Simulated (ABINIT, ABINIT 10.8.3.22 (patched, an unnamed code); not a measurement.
# A GW chain in ABINIT: AlN (F-43m)

Aim: the G0W0 gap of AlN (F-43m) on PBE, step by step.

Main program and level: ABINIT 10.8.3.22 (patched build); PBE and many-body steps on it, plane waves.

### Step 1. The structure

Symmetry: F-43m, No. 216, cubic system. The conventional cell has a = 4.368 Å, b = 4.368 Å, c = 4.368 Å, α = 90.00°, β = 90.00°, γ = 90.00°. Al has 4 N at 1.89 Å nearest. Nearest to N lie 4 Al at 1.89 Å. Farther neighbours and most contacts between anions are not listed.

The cell and positions are those that the Materials Project relaxed with its own functionals (PBE, PBE+U or r2SCAN), kept fixed. This is not the form that AlN usually takes at ambient conditions.

### Step 2. Ground state

This step: ABINIT 10.8.3.22 (patched build); DFT, PBE, plane waves, norm-conserving pseudopotentials.

The ground-state density comes first.

run.abi

```
acell 3*1.0 Angstrom
rprim 
  -0.000000000000 2.183993559600 2.183993559600
  2.183993559600 -0.000000000000 2.183993559600
  2.183993559600 2.183993559600 -0.000000000000
ntypat 2
znucl 13 7
natom 2
typat 1 2
xred 
  0.000000000000 0.000000000000 0.000000000000
  0.750000000000 0.750000000000 0.750000000000
pp_dirpath "pseudos"
pseudos "Al.upf, N.upf"
ecut 36
ngkpt 8 8 8
nshiftk 1
shiftk 0 0 0
kptopt 1
chksymbreak 0
nband 9
occopt 1
tolvrs 1e-10
nstep 60
prtwf 0
optforces 0
optstress 0
indata_prefix "in"
outdata_prefix "out"
tmpdata_prefix "tmp"
```

On the command line:

```sh
$ abinit run.abi > log
```

Numbers of over 12 decimals in the logs are rounded to 6 here.

The log of the run:

```text
.Version 10.8.3.22 of ABINIT. v10.8.2 released Aug 2026.

 Symmetries : space group F-4 3 m (#216); Bravais cF (face-center cubic)
================================================================================
 Values of the parameters that define the memory need of the present run
     intxc =       0    ionmov =       0      iscf =       7    lmnmax =       6
     lnmax =       6     mgfft =      32  mpssoang =       3    mqgrid =    3001
     natom =       2  nloc_mem =       1    nspden =       1   nspinor =       1
    nsppol =       1      nsym =      24    n1xccc =    2501    ntypat =       2
    occopt =       1   xclevel =       2
-    mband =           9        mffmem =           1         mkmem =          29
       mpw =        1475          nfft =       32768          nkpt =          29
================================================================================
  Rough estimation (10% accuracy) of disk space for files :
================================================================================

--------------------------------------------------------------------------------
------------- Echo of variables that govern the present computation ------------
--------------------------------------------------------------------------------
 -outvars: echo values of preprocessed input variables --------
            acell      1.8897261259E+00  1.8897261259E+00  1.8897261259E+00 Bohr

      chksymbreak           0
             ecut      3.60000000E+01 Hartree
-          fftalg         112

              ixc     -101130
              kpt      0.00000000E+00  0.00000000E+00  0.00000000E+00
                       1.25000000E-01  0.00000000E+00  0.00000000E+00
                       2.50000000E-01  0.00000000E+00  0.00000000E+00
                       3.75000000E-01  0.00000000E+00  0.00000000E+00
                       5.00000000E-01  0.00000000E+00  0.00000000E+00
                       1.25000000E-01  1.25000000E-01  0.00000000E+00
                       2.50000000E-01  1.25000000E-01  0.00000000E+00
                       3.75000000E-01  1.25000000E-01  0.00000000E+00
                       5.00000000E-01  1.25000000E-01  0.00000000E+00
   [... 18 further rows ...]
                      -3.75000000E-01  5.00000000E-01  1.25000000E-01
                      -2.50000000E-01  5.00000000E-01  2.50000000E-01
         kptrlatt        8    0    0      0    8    0      0    0    8
          kptrlen      4.66933685E+01
P           mkmem          29
            natom           2
            nband           9
            ngfft          32      32      32
             nkpt          29
            nstep          60
             nsym          24
           ntypat           2
              occ      2.000000  2.000000  2.000000  2.000000  0.000000  0.000000
[...]
optforces           0
        optstress           0
            prtwf           0
            rprim     -0.0000000000E+00  2.1839935596E+00  2.1839935596E+00
[...]
spgroup         216

           tolvrs      1.00000000E-10

             xred      0.0000000000E+00  0.0000000000E+00  0.0000000000E+00
[...]
znucl       13.00000    7.00000

================================================================================

 chkinp: Checking input parameters for consistency.

================================================================================
== DATASET  1 ==================================================================
-   mpi_nproc: 1, omp_nthreads: -1 (-1 if OMP is not activated)

--- !DatasetInfo
iteration_state: {dtset: 1, }
dimensions: {natom: 2, nkpt: 29, mband: 9, nsppol: 1, nspinor: 1, nspden: 1, mpw: 1475, }
cutoff_energies: {ecut:  36.0, pawecutdg:  -1.0, }
electrons: {nelect:   8.00000000E+00, charge:   0.00000000E+00, occopt:   1.00000000E+00, tsmear:   1.00000000E-02, }

 Real(R)+Recip(G) space primitive vectors, cartesian coordinates (Bohr,Bohr^-1):
 R(1)=  0.0000000  4.1271497  4.1271497  G(1)= -0.1211490  0.1211490  0.1211490
 R(2)=  4.1271497  0.0000000  4.1271497  G(2)=  0.1211490 -0.1211490  0.1211490
 R(3)=  4.1271497  4.1271497  0.0000000  G(3)=  0.1211490  0.1211490 -0.1211490
 Unit cell volume ucvol=  1.4059849E+02 bohr^3
 Angles (23,13,12)=  6.00000000E+01  6.00000000E+01  6.00000000E+01 degrees

 getcut: wavevector=  0.0000  0.0000  0.0000  ngfft=  32  32  32
         ecut(hartree)=     36.000   => boxcut(ratio)=   2.02987

--- Pseudopotential description ------------------------------------------------
- Al Generated using ONCVPSP code by D. R. Hamann
- 13.00000   3.00000  171031                  znucl, zion, pspdat
12 -101130 2 -1 1876                          pspcod,pspxc,lmax,lloc,mmax
     nproj     2     2     2
  pspatm : epsatm=    4.08140545
         --- l  ekb(1:nproj) -->
[...]
pspatm: atomic psp has been read  and splines computed

- N Generated using ONCVPSP code by D. R. Hamann
-  7.00000   5.00000  171031                  znucl, zion, pspdat
12 -101130 1 -1 1058                          pspcod,pspxc,lmax,lloc,mmax
     nproj     2     2     0
  pspatm : epsatm=    5.20977870
         --- l  ekb(1:nproj) -->
[...]
1   -4.293905   -1.006988
 pspatm: atomic psp has been read  and splines computed

   7.43294732E+01                                ecore*ucvol(ha*bohr**3)
--------------------------------------------------------------------------------

_setup2: Arith. and geom. avg. npw (full set) are    1449.447    1449.423

================================================================================

--- !BeginCycle
iteration_state: {dtset: 1, }
solver: {iscf: 7, nstep: 60, nline: 4, wfoptalg: 0, }
tolerances: {tolvrs: 1.00E-10, }

     iter   Etot(hartree)      deltaE(h)  residm     vres2
 ETOT  1  -12.634092342631    -1.263E+01 1.154E-01 5.062E+02
 ETOT  2  -12.674579766554    -4.049E-02 1.118E-02 3.909E+02
 ETOT  3  -12.792254021089    -1.177E-01 3.968E-03 7.560E-01
 ETOT  4  -12.792395939617    -1.419E-04 2.268E-03 1.058E-02
 ETOT  5  -12.792396619737    -6.801E-07 1.683E-04 5.916E-04
 ETOT  6  -12.792396656975    -3.724E-08 2.226E-04 2.127E-06
 ETOT  7  -12.792396657092    -1.170E-10 1.632E-05 4.114E-07
 ETOT  8  -12.792396657207    -1.151E-10 2.316E-05 3.147E-09
 ETOT  9  -12.792396657208    -7.478E-13 1.662E-06 3.158E-10
 ETOT 10  -12.792396657208    -1.243E-14 2.539E-06 1.021E-11

 At SCF step   10       vres2   =  1.02E-11 < tolvrs=  1.00E-10 =>converged.

--- !ResultsGS
iteration_state: {dtset: 1, }
comment   : Summary of ground state results
lattice_vectors:
- [ -0.0000000,   4.1271497,   4.1271497, ]
- [  4.1271497,  -0.0000000,   4.1271497, ]
- [  4.1271497,   4.1271497,  -0.0000000, ]
lattice_lengths: [   5.83667,    5.83667,    5.83667, ]
lattice_angles: [ 60.000,  60.000,  60.000, ] # degrees, (23, 13, 12)
lattice_volume:   1.4059849E+02
convergence: {deltae: -1.243E-14, res2:  1.021E-11, residm:  2.539E-06, diffor:  0.000E+00, }
etotal    :  -1.27923967E+01
entropy   :   0.00000000E+00
fermie    :   1.89575042E-01
cartesian_stress_tensor: null
pressure_GPa: null
xred      :
- [  0.0000E+00,   0.0000E+00,   0.0000E+00, Al]
- [  7.5000E-01,   7.5000E-01,   7.5000E-01,  N]
cartesian_forces: null
force_length_stats: {min: null, max: null, mean: null, }

 Integrated electronic density in atomic spheres:
 ------------------------------------------------
 Atom  Sphere_radius  Integrated_density
    1        2.00000          1.10832935
    2        2.00000          5.38580503
================================================================================

 ----iterations are completed or convergence reached----

 Mean square residual over all n,k,spin=   11.386E-09; max=  25.386E-07
 reduced coordinates (array xred) for    2 atoms
       0.000000000000      0.000000000000      0.000000000000
       0.750000000000      0.750000000000      0.750000000000
 rms dE/dt=  0.0000E+00; max dE/dt=  0.0000E+00; dE/dt below (all hartree)
    1       0.000000000000      0.000000000000      0.000000000000
    2       0.000000000000      0.000000000000      0.000000000000

 cartesian coordinates (angstrom) at end:
    1      0.000000     0.000000     0.000000
    2      3.275990     3.275990     3.275990
 length scales=  1.889726125908  1.889726125908  1.889726125908 bohr
              =  1.000000000000  1.000000000000  1.000000000000 angstroms
 prteigrs : about to open file out_EIG
 Fermi (or HOMO) energy (hartree) =   0.18958   Average Vxc (hartree)=  -0.39437
 Eigenvalues (hartree) for nkpt=  29  k points:
 kpt#   1, nband=  9, wtk=  0.00195, kpt=  0.0000  0.0000  0.0000 (reduced coord)
  -0.36046    0.18958    0.18958    0.18958    0.34363    0.65223    0.65223    0.65223
   0.84170
 prteigrs : prtvol=0 or 1, do not print more k-points.

--- !EnergyTerms
iteration_state     : {dtset: 1, }
comment             : Components of total free energy in Hartree
kinetic             :  8.18806009915904E+00
hartree             :  2.82096206911134E+00
xc                  : -4.24885300507605E+00
Ewald energy        : -1.08999795989279E+01
psp_core            :  5.28664802613182E-01
local_psp           : -8.51484725719229E+00
non_local_psp       : -6.66403766895540E-01
total_energy        : -1.27923966572082E+01
total_energy_eV     : -3.48098846451088E+02
band_energy         :  3.20550667472670E-02

== END DATASET(S) ==============================================================
================================================================================

 -outvars: echo values of variables after computation  --------
           etotal     -1.2792396657E+01
            nband           9
             nkpt          29
          spgroup         216
 [... the other variables as echoed above ...]

 Calculation completed.
```

It took 11 s on 1 MPI rank of Arm Neoverse V1, shared host; peak memory 0.06 GiB.

This step gave:

- total energy: -348.0988 eV
- gap: 3.325 eV
- k of the valence top: 0, 0, 0
- k of the conduction bottom: 0.5, 0.5, 0
- least direct gap: 4.192 eV

The gap is indirect, with the least direct gap 0.87 eV higher.

(Continued in part 2 of 3.)

[Paths, hosts, dates, memory and timing lines, banners, echoed tables and standing remarks are left out of the program output.]

[Logs are printed without paths, hosts, clocks, repeated set-up lines and the standing remarks that a program may print on its own settings, such as how far it seeks lower states.]

[Runs of the session that timed out or met a known fault of the program may be left out.]

[Hosts, paths, dates, database ids (printed as entryN), source tags and the programs' standing remarks are cut or masked in the printed files.]

[G0W0 gaps are taken among the corrected bands and points alone; a level outside them can change the order at an edge.]

[Where the unnamed code stands beside ABINIT at settings called matched, ABINIT's density can come from a denser mesh and the files from another edition; pairs whose starting gaps differed by over 0.03 eV were left out, so agreement reads better than it is.]
